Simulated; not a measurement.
# How many bands does the GW gap of Mg2Si (Fm-3m) need?, part 2 of 2

Aim: see how the G0W0 gap of Mg2Si (Fm-3m) on PBE moves with empty bands and screening cutoff, and what each rung costs.

G0W0 on PBE, plane waves, PAW; PAW set soft_1. Known limits of the many-body steps: not at the basis limit; mesh may overstate the screening; coarse k mesh.

So far. Step 4 (411 empty bands, screening to 200 eV): Against the run with 4×4×4 mesh, 191 empty bands, screening to 120 eV, PAW set soft_1 files, the gap moves by +0.04 eV.

## Step 5: Changing the frequency model: 4×4×4 mesh, 191 empty bands, screening to 120 eV, plasmon pole, PAW set soft_1 files

A plasmon pole stands in for the full frequency dependence of the screening; this run shows what that costs in accuracy. Bands and cutoff differ from the step before, so it is read against an earlier run that matches them.

The input, input.yaml:

```yaml
crystal:
  lattice:
    - [0.0, 3.175, 3.175]
    - [3.175, 0.0, 3.175]
    - [3.175, 3.175, 0.0]
  atoms:
    - { symbol: Mg, position: [0.25, 0.25, 0.25] }
    - { symbol: Mg, position: [0.75, 0.75, 0.75] }
    - { symbol: Si, position: [0.0, 0.0, 0.0] }
kpoints:
  mp_grid: { grid: [4, 4, 4] }
hamiltonian:
  xc: pbe
  pseudopotentials: { kind: paw, paw: { folder: soft_1 } }
scf:
  occupations: { method: fixed }
gw:
  n_empty_bands: 191
  ecut_chi: 120
  qp_bands: [v2, c2]
  qp_kpoints: band_edges
  screening: { model: godby_needs }
```

Run with:

```
$ dft run input.yaml --threads 3 --pin off --max-ram 92160MiB --backend cuda --events-out ev --progress --plain --runs-dir out --devices 1 --max-vram 13GiB
```

Numbers of over 12 decimals in the logs are rounded to 6 here.

The program printed:

```text
GPUs: using 1 of 1 available (devices: 1).
[...]
GPU FFT provider: cuFFT
GPU libraries: cuBLAS 13.8.2, cuFFT 12.4.0, cuSOLVER 12.3.4
Crystal: 3 atoms, lattice volume = 64.012 Å³
Basis set: ecut = 420 eV, 1243 PW (Γ)
Bands: 16, of which v1, the nominal top of the filled ones, is band 12 counted from 1 (11 counted from 0)
Symmetry: 48 space group operations
[...]
k-points: 8 of 64
[...]
1    14      8.8918    -5.3999    -4.2113    -9.5774  0.7653     8.8581     8.8580  root
[...]
6    11      3.9486   -12.8670     1.6275   -10.6662  0.7427     3.3720     3.3753  root
     6    12      3.9486   -12.8670     1.6275   -10.6662  0.7427     3.3720     3.3753  root
     6    13      6.0763    -4.7740    -3.5105    -8.0995  0.7747     5.8916     5.8913  root
     6    14      6.2799    -6.2914    -3.5607    -9.8326  0.7681     6.2604     6.2604  root
[key lines of the parts left out:]
SCF converged after 6 iterations
Free energy (F): -4483.732610 eV
Fermi energy:    5.902949 eV
```

Elapsed: 13 s, on 1 × NVIDIA H100 80GB HBM3 (shared by 6 runs) with 3 threads of AMD EPYC 7R13 (Zen 3), shared host; peak memory 1.2 GiB; 13 s of CPU time.

This step gave:

```
bands summed                                 : 203
plasmon-pole fit frequency                   : 22.74 eV
RPA ε∞ on this mesh (eigenvalues)            : 28.22, 28.22, 28.22
plane waves in the screening matrix          : 181
G0W0 gap on the mesh                         : 0.4781 eV
k of the valence top                         : 0, 0, 0
k of the conduction bottom                   : 0, -0.5, -0.5
starting gap on the mesh                     : 0.1733 eV
least direct G0W0 gap on the computed points : 2.352 eV
```

Against the run with 4×4×4 mesh, 191 empty bands, screening to 120 eV, PAW set soft_1 files, the gap moves by −0.03 eV.

## Step 6: Changing the files: 4×4×4 mesh, 191 empty bands, screening to 120 eV, hard PAW files

Other atomic data (hard PAW) test the pseudisation: the cutoff goes from 420 to 620 eV, with the same valence electrons.

This step: G0W0 on PBE, plane waves, PAW.

input.yaml, the sections that differ from step 5:

```yaml
hamiltonian:
  xc: pbe
  pseudopotentials: { kind: paw, source: dft }
gw:
  n_empty_bands: 191
  ecut_chi: 120
  qp_bands: [v2, c2]
  qp_kpoints: band_edges
  screening: { model: contour_deformation }
# crystal, kpoints, scf: as in step 5
```

The program printed:

```text
GPUs: using 1 of 1 available (devices: 1).
[...]
GPU FFT provider: cuFFT
GPU libraries: cuBLAS 13.8.2, cuFFT 12.4.0, cuSOLVER 12.3.4
Crystal: 3 atoms, lattice volume = 64.012 Å³
Basis set: ecut = 620 eV, 2229 PW (Γ)
Bands: 16, of which v1, the nominal top of the filled ones, is band 12 counted from 1 (11 counted from 0)
Symmetry: 48 space group operations
[...]
k-points: 8 of 64
[...]
1    14      8.9015    -5.3818    -4.2094    -9.5963  0.7420     8.9066     8.9066  root
[...]
6    11      3.9586   -12.8799     1.6825   -10.6839  0.7210     3.4399     3.4451  root
     6    12      3.9586   -12.8799     1.6825   -10.6839  0.7210     3.4399     3.4451  root
     6    13      6.0855    -4.7628    -3.4616    -8.1001  0.7639     5.9613     5.9612  root
     6    14      6.2882    -6.2555    -3.5425    -9.8115  0.7578     6.3018     6.3018  root
[key lines of the parts left out:]
SCF converged after 6 iterations
Free energy (F): -4483.715691 eV
Fermi energy:    5.913153 eV
```

Wall time 16 s (1 × NVIDIA H100 80GB HBM3 (shared by 6 runs) with 3 threads); peak memory 1.1 GiB; 12 s of CPU time.

This step gave:

| Item | Value |
| --- | --- |
| bands summed | 203 |
| RPA ε∞ on this mesh (eigenvalues) | 28.29, 28.29, 28.29 |
| plane waves in the screening matrix | 181 |
| G0W0 gap on the mesh | 0.5248 eV |
| k of the valence top | 0, 0, 0 |
| k of the conduction bottom | 0, -0.5, -0.5 |
| starting gap on the mesh | 0.1724 eV |
| least direct G0W0 gap on the computed points | 2.362 eV |

Against the run with 4×4×4 mesh, 191 empty bands, screening to 120 eV, PAW set soft_1 files, the gap moves by +0.02 eV.

## Step 7: Convergence and cost

Times are wall times on 1 × NVIDIA H100 80GB HBM3 (shared by 6 runs) with 3 threads of AMD EPYC 7R13 (Zen 3), shared host, good to a factor of about two.

| mesh | files | frequency | bands summed | cutoff (eV) | start (eV) | G0W0 (eV) | time | host memory (GiB) |
| --- | --- | --- | --- | --- | --- | --- | --- | --- |
| 4×4×4 | PAW set soft_1 | contour deformation | 79 | 60 | 0.173 | 0.373 | 9.7 s | 0.98 |
| 4×4×4 | PAW set soft_1 | contour deformation | 203 | 120 | 0.173 | 0.504 | 16 s | 1.1 |
| 4×4×4 | PAW set soft_1 | contour deformation | 423 | 200 | 0.173 | 0.547 | 15 s | 1.3 |
| 4×4×4 | PAW set soft_1 | plasmon pole | 203 | 120 | 0.173 | 0.478 | 13 s | 1.2 |
| 4×4×4 | hard PAW | contour deformation | 203 | 120 | 0.172 | 0.525 | 16 s | 1.1 |

The parts of the quasiparticle energy at the two band edges (eV; QP = start + Σx + Σc − Vxc):

| run | edge | start | Σx | Σc | Vxc | Z | QP |
| --- | --- | --- | --- | --- | --- | --- | --- |
| 79 bands | valence top | 5.90 | -12.59 | 1.05 | -11.33 | 0.74 | 5.68 |
| 79 bands | conduction bottom | 6.08 | -4.77 | -3.34 | -8.10 | 0.76 | 6.06 |
| 203 bands | valence top | 5.90 | -12.59 | 0.80 | -11.33 | 0.74 | 5.44 |
| 203 bands | conduction bottom | 6.08 | -4.77 | -3.46 | -8.10 | 0.76 | 5.94 |
| 423 bands | valence top | 5.90 | -12.59 | 0.73 | -11.33 | 0.74 | 5.37 |
| 423 bands | conduction bottom | 6.08 | -4.77 | -3.48 | -8.10 | 0.76 | 5.92 |

## Step 8: Outcome

```json
{
  "79 bands, 60 eV": "0.373 eV",
  "203 bands, 120 eV": "0.504 eV",
  "423 bands, 200 eV": "0.547 eV",
  "estimated limit in bands and cutoff": "0.59 eV",
  "mesh and start": "4×4×4, PBE"
}
```

A line in one over the bands through the two highest rungs gives 0.59 eV, +0.04 eV from the top rung; the pair below gives 0.59 eV, in fair agreement. The rungs stand 0.21 eV (79 bands), 0.08 eV (203 bands) and 0.04 eV (423 bands) from it. From 79 to 423 bands the gap moves by +0.17 eV. Σc changes by −0.31 eV at the valence top and −0.14 eV at the conduction bottom, so the valence edge carries most of the change. The plasmon-pole model gives −0.03 eV against contour deformation, 8 % of the correction. Hard PAW files move the gap by +0.02 eV at equal bands and cutoff, −0.001 eV of it in the start. The cheapest rung within 0.1 eV of this estimate is that with 423 bands (15 s). The 4×4×4 mesh is coarse for this cell (its supercell is 18 Å along the shortest edge). The RPA ε∞ on it, from the PBE start, is 28.22; such meshes misread the long-range screening, most where the gap is narrow. The RPA ε∞ on this mesh reaches over 25; with a narrow direct gap a coarse mesh can overstate it, and the correction is then too small.

[Paths, hosts, dates, memory and timing lines, banners, echoed tables and standing remarks are left out of the program output.]

[Logs are printed without paths, hosts, clocks, repeated set-up lines and the standing remarks that a program may print on its own settings, such as how far it seeks lower states.]

[Runs of the session that timed out or met a known fault of the program may be left out.]

[Cells called generated may have been cut or substituted from an entry of the Crystallography Open Database or the Materials Project.]

[Hosts, paths, dates, database ids (printed as entryN), source tags and the programs' standing remarks are cut or masked in the printed files.]
